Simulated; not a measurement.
# Bands by layer and vacuum level of monolayer Gd2CCl2, part 4 of 5

How far below the vacuum do the levels of monolayer Gd2CCl2 lie, and where along the normal do they sit?

DFT, PBEsol+U, plane-wave PAW, default files, scalar-relativistic (the session's first sound run).

So far, gap on the path (eV): step 5 (with spin–orbit coupling) 0.338.

## (6) With r²SCAN

This step: DFT, r2SCAN+U, plane-wave PAW, default files, scalar-relativistic.

The run is repeated with r²SCAN on the same cell, to see how much the levels hang on the functional.

input.yaml

```yaml
crystal:
  lattice:
    - [3.6948951391, 0.0, 0.0]
    - [-1.8474475696, 3.1998730548, 0.0]
    - [0.0, 0.0, 21.32448798]
  atoms:
    - { symbol: Cl, position: [0.3333333333, 0.6666666667, 0.6458466268] }
    - { symbol: Gd, position: [0.6666666667, 0.3333333333, 0.5639716612], spin: 7.0 }
    - { symbol: C, position: [0.0, 0.0, 0.5] }
    - { symbol: Gd, position: [0.3333333333, 0.6666666667, 0.4360283388], spin: 7.0 }
    - { symbol: Cl, position: [0.6666666667, 0.3333333333, 0.3541533732] }
magnetization:
  spin_polarized: true
kpoints:
  mp_grid: { grid: [12, 12, 1] }
scf:
  occupations: { method: fermi_dirac, width: 0.02 }
  n_extra_bands: 8
hamiltonian:
  xc: r2scan
  pseudopotentials: { kind: paw }
  hubbard: [{ species: Gd, l: f, u_eff: 6 }]
output:
  forces: true
  write_potential: true
  volumetric_format: []
  eigenstates:
    kpoints:
      - [0.33333333, 0.33333333, 0.0]
      - [0.31666667, 0.31666667, 0.0]
      - [0.3, 0.3, 0.0]
      - [0.28333333, 0.28333333, 0.0]
      - [0.26666667, 0.26666667, 0.0]
      - [0.25, 0.25, 0.0]
      # [... 40 more points ...]
      - [0.36666667, 0.26666667, 0.0]
      - [0.35, 0.3, 0.0]
    e_range: [-8.0, 6.0]
    unfold:
      supercell_matrix: [[1, 0, 0], [0, 1, 0], [0, 0, 1]]
      layers:
        axis: 3
        edges: [0.166576, 0.442376, 0.442476, 0.557524, 0.557624, 0.833424]
```

The run is started by

```
$ dft run input.yaml --threads 4 --pin off --max-ram 12288MiB --backend cpu --events-out ev --progress --plain --runs-dir out
```

Numbers of over 12 decimals in the logs are rounded to 6 here.

Log:

```text
[...]
Crystal: 5 atoms, lattice volume = 252.124 Å³
Basis set: ecut = 500 eV, 6437 PW (Γ), exchange–correlation on 108×108×640 points (64 copies of the dense FFT grid, shifted against one another)
Bands: 35, of which v1, the nominal top of the filled ones, is band 27 counted from 1 (26 counted from 0)
Symmetry: 12 space group operations
[...]
k-points: 19 of 144
[...]
Starting moments: Σ|m| = 14 μB on 2 of 5 sites
[...]
SCF iter   1: F=—  HF=-21120.802164 eV  |F-HF|=—  |Δ(HF+E_count)|=         —  Δρ=4.57e-2 (↑2.74e-2 ↓4.57e-2)  dr2=2.16e1  dr2_τ=2.70e-1  dr2_m=9.06e-1  M=14.000 μB ∫|m|=14.370 μB  β_m=1.00  ethr=3.10e-3  ⟨swp⟩=7.7  Hψ=6884  notcnv=0
[...]
SCF iter  13: F=-21119.358704 eV  HF=-21119.358704 eV  |F-HF|=8.25e-9  |Δ(HF+E_count)|=   1.66e-7  Δρ=1.36e-6 (↑1.21e-6 ↓1.36e-6)  dr2=1.02e-8  dr2_τ=1.13e-10  dr2_m=2.73e-10  M=14.000 μB ∫|m|=14.582 μB  ethr=1.57e-10  ⟨swp⟩=11.1  Hψ=10461  notcnv=0
SCF 1 converged in 13 iterations: F = -21119.358704 eV  dr2 = 1.02e-8
[...]
this state was not tested for a lower state beside it, because the mixer in use, unlike msr1, does not test its closes by its own steps (another_mixer; see scf.mixing.algorithm and scf.lower_state_search)
[...]
SCF converged after 13 iterations
Magnetization: 14.0000 μB (34.0000 up, 20.0000 down)
Absolute magnetization: 14.5823 μB (∫|ρ↑−ρ↓|, with the PAW one-centre terms)
[...]
Per-site moments (μB) at R_I (Å): [(-0.028970, 1.137114), (6.974943, 1.044504), (-0.214091, 1.044504), (6.974943, 1.044504), (-0.028970, 1.137114)]
Free energy (F): -21119.358704 eV
[...]
Internal energy: -21119.358704 eV  (E = F + TS)
E sigma→0 (E₀):  -21119.358704 eV
Fermi energy:    0.860635 eV
[...]
--- Forces (eV/Å), atoms counted from 1 ---
  atom   1  Cl     0.00000000    -0.00000000     0.31689393
  atom   2  Gd    -0.00000000    -0.00000000     0.11414347
  atom   3  C      0.00000000     0.00000000     0.00000000
  atom   4  Gd     0.00000000     0.00000000    -0.11414347
  atom   5  Cl    -0.00000000     0.00000000    -0.31689393
  max |Σ_I F_I| component: 5.55e-17 eV/Å
--- Band table (eV; the first three rows and the last of 38) ---
  k-point 0 ↑: bands = [... 23 lower, -6.4011, -6.3961, -4.0982, -3.3026, -2.7270, -2.7270, -2.5585, -2.5585, ... 4 higher]
  k-point 1 ↑: bands = [... 23 lower, -6.4030, -6.3992, -4.0192, -3.4252, -2.7303, -2.7256, -2.7034, -2.5816, ... 4 higher]
  k-point 2 ↑: bands = [... 23 lower, -6.4112, -6.3727, -3.8319, -3.5911, -3.1018, -2.8511, -2.7504, -2.6478, ... 4 higher]
  k-point 18 ↓: bands = [... 23 lower, 6.0223, 6.2242, 6.2242, 6.4885, 6.5897, 6.5897, 6.6887, 6.6887, ... 4 higher]
Occupation matrices written to <dir>
```

It took 25 s on 4 threads of Intel Xeon Platinum 8488C (Sapphire Rapids), shared host; peak memory 1.7 GiB.

This step gave:

```
free energy            : -21119.3587 eV
Fermi energy           : 0.8606 eV
gap by band count      : 0.6306 eV
magnetization          : 14.00 μB
absolute magnetization : 14.58 μB
site moments           : -0.02897, 6.975, -0.2141, 6.975, -0.02897 μB
symmetry operations    : 12
```

A(k,E), total, spin up over k along the path and E. Zero: Fermi level.

Ten even steps from '0' (0.0 eV⁻¹) to '9' (15.4 eV⁻¹), each cell a mean:
```
000000000000000000000000000000
000000000000000000000000000000
000000000000000000000000000000
000000000000000000000000000000
000000000000000000000000000000
000000000000000000000000000000
000000000000000000000000000000
000000000000000000000000000000
000000000000000000000000000000
000000000000110000000000000000
001111111110001111011111111100
111111111000000011111000000111
000000000000000000000000000000
000000000000000000000000000000
000000000011111000000000000000
000111122222222222111222211100
333222322111011112222111112233
111111000000000000011111111111
000000000000000000000000000000
000000000000000000000000000000
222222222222222222222222222222
999999999999999999999999999999
```
Columns: k along the path (Å⁻¹) from 0 to 2.68; rows upwards: E (eV) from -7.7 to 5.7.

Peaks of A(k,E) at the labelled points: for each region the eleven nearest the zero at most, each over 6 % of that point's highest, and the highest may be left out; weight and spread sum the levels within three half widths or 0.3 eV, so near peaks share levels. Peaks of the spectral function, the first 40 of 76 rows:

```tsv
point	weight on	E (eV)	A (1/eV)	weight near the peak	rms spread of levels (eV)
K	total	-7.32	27.08	14	0.065
K	total	-4.7	11.46	8	0.129
K	total	-4.5	11.66	12	0.253
K	total	-4.14	10.11	8	0.185
K	total	-1.34	5.23	4	0.169
K	total	-1.02	5.561	5	0.254
K	total	-0.64	4.317	4	0.21
K	total	3	2.517	1	0
K	total	3.78	5.285	3	0.096
K	total	5.38	7.323	8	0.234
K	top	-7.32	9.431	4.847	0.062
K	top	-4.7	5.497	3.852	0.129
K	top	-4.5	5.597	5.777	0.253
K	top	-4.14	4.845	3.852	0.185
K	top	-0.64	0.626	0.47	0.202
K	top	3	0.83	0.337	0
K	top	3.76	1.289	0.775	0.101
K	top	5.38	2.691	2.803	0.238
K	middle	-7.32	8.143	4.267	0.071
K	middle	-1.34	4.16	3.276	0.169
K	middle	-1.02	4.467	3.953	0.246
K	middle	-0.64	3.06	3.056	0.21
K	middle	3	0.855	0.325	0
K	middle	3.78	2.722	1.447	0.084
Γ	total	-7.34	26.01	14	0.06
Γ	total	-4.88	4.058	2	0.069
Γ	total	-4.22	4.485	2	0.073
Γ	total	-3.52	14.45	8	0.07
Γ	total	-1.38	4.449	2	0.029
Γ	total	-0.48	6.276	4	0.096
Γ	total	-0.38	6.252	4	0.096
Γ	total	3.44	6.05	3	0.05
Γ	total	4.08	2.84	1	0
Γ	top	-7.34	9.008	4.863	0.06
Γ	top	-4.88	1.779	0.877	0.069
Γ	top	-4.22	2.071	0.932	0.073
Γ	top	-3.52	6.858	3.81	0.07
Γ	top	-1.38	0.958	0.426	0.028
Γ	top	-0.36	0.833	0.476	0.093
Γ	top	3.44	1.736	0.862	0.052
```

From the Fermi level. Planar mean, electrostatic potential against z:

z (Å), planar mean, electrostatic potential (eV) and a bar from the least value:
```
      0.0        5.6 ##############################
      0.5        5.6 ##############################
      1.0        5.6 ##############################
      1.5        5.6 ##############################
      2.0        5.6 ##############################
      2.5        5.6 ##############################
      3.0        5.6 ##############################
      3.5        5.6 ##############################
      4.0        5.6 ##############################
      4.5        5.6 ##############################
      5.0        5.6 ##############################
      5.5        5.5 ##############################
      6.0        5.4 ##############################
      6.5        4.5 ############################
      7.0       -0.3 ####################
      7.5       -5.4 ##########
      8.0       -4.4 ############
      8.5       -4.5 ############
      9.0      -10.2 ##
      9.5      -10.5 ##
     10.0       -5.2 ###########
     10.5       -4.6 ############
     11.0       -4.0 #############
     11.5       -7.2 #######
     12.0      -11.3 
     12.5       -8.5 #####
     13.0       -3.3 ##############
     13.5       -5.3 ###########
     14.0       -4.3 ############
     14.5        2.1 ########################
     15.0        5.0 #############################
     15.5        5.5 ##############################
     16.0        5.6 ##############################
     16.5        5.6 ##############################
     17.0        5.6 ##############################
     17.5        5.6 ##############################
     18.0        5.6 ##############################
     18.5        5.6 ##############################
     19.0        5.6 ##############################
     19.5        5.6 ##############################
     20.0        5.6 ##############################
     20.5        5.6 ##############################
     21.0        5.6 ##############################
```

Levels are drawn here with a half width of 0.15 eV, so heights of A(k,E) don't compare between steps with other widths.

The two runs compared:

```tsv
quantity	this run	base run	difference
work function, upper face (eV)	5.581	5.5604	0.0206
work function, lower face (eV)	5.581	5.5604	0.0206
```

The cell carries a net spin moment of 14.00 μB and an absolute one of 14.58 μB.

## (7) Maps in the surface zone

This step: DFT, PBEsol+U, plane-wave PAW, default files, scalar-relativistic.

Analysers record intensity over the zone at fixed energy, so the same weights are taken on a square grid of wave vectors.

input.yaml, the sections that differ from step 6:

```yaml
hamiltonian:
  xc: pbesol
  pseudopotentials: { kind: paw }
  hubbard: [{ species: Gd, l: f, u_eff: 6 }]
output:
  forces: true
  write_potential: true
  volumetric_format: []
  eigenstates:
    kpoints:
      - [0.2972673, -0.257218, 0.0]
      - [0.3851089, -0.3011388, 0.0]
      - [0.4729505, -0.3450596, 0.0]
      - [-0.4392079, -0.3889804, 0.0]
      - [-0.3513663, -0.4329012, 0.0]
      - [-0.2635248, -0.476822, 0.0]
      # [... 74 more points ...]
      - [-0.0878416, 0.0439208, 0.0]
      - [0.0, 0.0, 0.0]
    e_range: [-3.0, 1.5]
    unfold:
      supercell_matrix: [[1, 0, 0], [0, 1, 0], [0, 0, 1]]
      layers:
        axis: 3
        edges: [0.166576, 0.442376, 0.442476, 0.557524, 0.557624, 0.833424]
# crystal, magnetization, kpoints, scf: as in step 6
```

Log:

```text
[...]
Crystal: 5 atoms, lattice volume = 252.124 Å³
Basis set: ecut = 420 eV, 4955 PW (Γ), exchange–correlation on 50×50×288 points (8 copies of the dense FFT grid, shifted against one another)
Bands: 35, of which v1, the nominal top of the filled ones, is band 27 counted from 1 (26 counted from 0)
Symmetry: 12 space group operations
[...]
k-points: 19 of 144
[...]
Starting moments: Σ|m| = 14 μB on 2 of 5 sites
[...]
SCF iter   1: F=—  HF=-20833.473106 eV  |F-HF|=—  |Δ(HF+E_count)|=         —  Δρ=4.33e-2 (↑2.69e-2 ↓4.33e-2)  dr2=2.23e1  dr2_m=6.93e-1  M=14.000 μB ∫|m|=14.297 μB  β_m=0.30  ethr=3.10e-3  ⟨swp⟩=7.9  Hψ=6907  notcnv=0
[...]
SCF iter  11: F=-20831.335256 eV  HF=-20831.335256 eV  |F-HF|=2.60e-9  |Δ(HF+E_count)|=   7.82e-8  Δρ=1.88e-6 (↑1.88e-6 ↓1.66e-6)  dr2=9.27e-9  dr2_m=5.06e-9  M=14.000 μB ∫|m|=14.458 μB  ethr=1.31e-10  ⟨swp⟩=14.1  Hψ=12964  notcnv=0
SCF 1 converged in 11 iterations: F = -20831.335256 eV  dr2 = 9.27e-9
[...]
SCF converged after 11 iterations
Magnetization: 14.0000 μB (34.0000 up, 20.0000 down)
Absolute magnetization: 14.4576 μB (∫|ρ↑−ρ↓|, with the PAW one-centre terms)
[...]
Per-site moments (μB) at R_I (Å): [(-0.022863, 1.137114), (6.937485, 1.044504), (-0.168211, 1.044504), (6.937485, 1.044504), (-0.022863, 1.137114)]
Free energy (F): -20831.335256 eV
[...]
Internal energy: -20831.335255 eV  (E = F + TS)
E sigma→0 (E₀):  -20831.335255 eV
Entropy (-TS):   -0.000001 eV (-0.000 meV/atom)
Fermi energy:    0.819975 eV
[...]
--- Forces (eV/Å), atoms counted from 1 ---
  atom   1  Cl     0.00000000     0.00000000     0.05057580
  atom   2  Gd     0.00000000    -0.00000000     0.09095489
  atom   3  C     -0.00000000     0.00000000     0.00000000
  atom   4  Gd     0.00000000     0.00000000    -0.09095489
  atom   5  Cl    -0.00000000    -0.00000000    -0.05057580
  max |Σ_I F_I| component: 2.78e-17 eV/Å
--- Band table (eV; the first three rows and the last of 38) ---
  k-point 0 ↑: bands = [... 23 lower, -5.8669, -5.8617, -3.8243, -2.9352, -2.3915, -2.3915, -2.2073, -2.2073, ... 4 higher]
  k-point 1 ↑: bands = [... 23 lower, -5.8720, -5.8691, -3.7387, -3.0693, -2.3918, -2.3811, -2.3568, -2.2297, ... 4 higher]
  k-point 2 ↑: bands = [... 23 lower, -5.8781, -5.8509, -3.5325, -3.2466, -2.7681, -2.5014, -2.4053, -2.2947, ... 4 higher]
  k-point 18 ↓: bands = [... 23 lower, 5.0327, 5.0736, 5.0736, 5.1851, 5.2433, 5.2433, 5.3209, 5.3209, ... 4 higher]
Occupation matrices written to <dir>
```

The job ended after 17 s (4 threads; peak memory 1.5 GiB).

Numbers from this step:

```yaml
free_energy: -20831.3353 eV
fermi_energy: 0.8200 eV
gap_by_band_count: 0.3749 eV
absolute_magnetization: 14.46 μB
site_moments: -0.02286, 6.937, -0.1682, 6.937, -0.02286 μB
```

A(k, E = -0.30 eV), top over kx and ky. Zero: Fermi level; centre [0, 0, 0]; axes [1, 0, 0], [0, 1, 0].

Values in eV⁻¹, 12 rows by 16 columns, each cell a mean:
```
0.353 0.308 0.317 0.338 0.311 0.289 0.355 0.490 0.490 0.355 0.289 0.311 0.338 0.317 0.308 0.353
0.257 0.218 0.255 0.308 0.318 0.327 0.420 0.578 0.578 0.420 0.327 0.318 0.308 0.255 0.218 0.257
0.395 0.389 0.406 0.382 0.308 0.261 0.309 0.436 0.436 0.309 0.261 0.308 0.382 0.406 0.389 0.395
0.362 0.519 0.677 0.544 0.369 0.241 0.250 0.355 0.355 0.250 0.241 0.369 0.544 0.677 0.519 0.362
0.279 0.410 0.512 0.498 0.428 0.361 0.348 0.408 0.408 0.348 0.361 0.428 0.498 0.512 0.410 0.279
0.310 0.322 0.289 0.247 0.275 0.363 0.490 0.629 0.629 0.490 0.363 0.275 0.247 0.289 0.322 0.310
0.310 0.322 0.289 0.247 0.275 0.363 0.490 0.629 0.629 0.490 0.363 0.275 0.247 0.289 0.322 0.310
0.279 0.410 0.512 0.498 0.428 0.361 0.348 0.408 0.408 0.348 0.361 0.428 0.498 0.512 0.410 0.279
0.362 0.519 0.677 0.544 0.369 0.241 0.250 0.355 0.355 0.250 0.241 0.369 0.544 0.677 0.519 0.362
0.395 0.389 0.406 0.382 0.308 0.261 0.309 0.436 0.436 0.309 0.261 0.308 0.382 0.406 0.389 0.395
0.257 0.218 0.255 0.308 0.318 0.327 0.420 0.578 0.578 0.420 0.327 0.318 0.308 0.255 0.218 0.257
0.353 0.308 0.317 0.338 0.311 0.289 0.355 0.490 0.490 0.355 0.289 0.311 0.338 0.317 0.308 0.353
```
Columns: kx (Å⁻¹) from -1.20 to 1.20; rows upwards: ky (Å⁻¹) from -1.20 to 1.20.

A(k, E = -0.80 eV), top over kx and ky. Zero: Fermi level; centre [0, 0, 0]; axes [1, 0, 0], [0, 1, 0].

Values in eV⁻¹, 12 rows by 16 columns, each cell a mean:
```
0.669 0.655 0.527 0.449 0.451 0.519 0.502 0.390 0.390 0.502 0.519 0.451 0.449 0.527 0.655 0.669
0.701 0.769 0.610 0.447 0.416 0.442 0.404 0.291 0.291 0.404 0.442 0.416 0.447 0.610 0.769 0.701
0.650 0.566 0.444 0.433 0.487 0.594 0.590 0.486 0.486 0.590 0.594 0.487 0.433 0.444 0.566 0.650
0.620 0.376 0.268 0.336 0.548 0.733 0.734 0.663 0.663 0.734 0.733 0.548 0.336 0.268 0.376 0.620
0.571 0.426 0.354 0.422 0.592 0.667 0.656 0.589 0.589 0.656 0.667 0.592 0.422 0.354 0.426 0.571
0.433 0.429 0.533 0.698 0.715 0.642 0.486 0.305 0.305 0.486 0.642 0.715 0.698 0.533 0.429 0.433
0.433 0.429 0.533 0.698 0.715 0.642 0.486 0.305 0.305 0.486 0.642 0.715 0.698 0.533 0.429 0.433
0.571 0.426 0.354 0.422 0.592 0.667 0.656 0.589 0.589 0.656 0.667 0.592 0.422 0.354 0.426 0.571
0.620 0.376 0.268 0.336 0.548 0.733 0.734 0.663 0.663 0.734 0.733 0.548 0.336 0.268 0.376 0.620
0.650 0.566 0.444 0.433 0.487 0.594 0.590 0.486 0.486 0.590 0.594 0.487 0.433 0.444 0.566 0.650
0.701 0.769 0.610 0.447 0.416 0.442 0.404 0.291 0.291 0.404 0.442 0.416 0.447 0.610 0.769 0.701
0.669 0.655 0.527 0.449 0.451 0.519 0.502 0.390 0.390 0.502 0.519 0.451 0.449 0.527 0.655 0.669
```
Columns: kx (Å⁻¹) from -1.20 to 1.20; rows upwards: ky (Å⁻¹) from -1.20 to 1.20.

Levels are drawn here with a half width of 0.2 eV, so heights of A(k,E) don't compare between steps with other widths.

In the map at -0.30 eV the intensity peaks 1.00 Å⁻¹ from the map's centre (the map runs past the first zone), and 96 % of the points pass 30 % of that peak; the grid step of 0.15 Å⁻¹ is coarse against sharp contours.

(Continued in part 5 of 5.)

[Logs are printed without paths, hosts, clocks, repeated set-up lines and the standing remarks that a program may print on its own settings, such as how far it seeks lower states.]

[Hosts, paths, dates, database ids (printed as entryN), source tags and the programs' standing remarks are cut or masked in the printed files.]

[Maps of the electrostatic potential energy from the program leave out the sawtooth potential of an applied field or a dipole correction, so their vacuum need not be flat; work functions include it.]
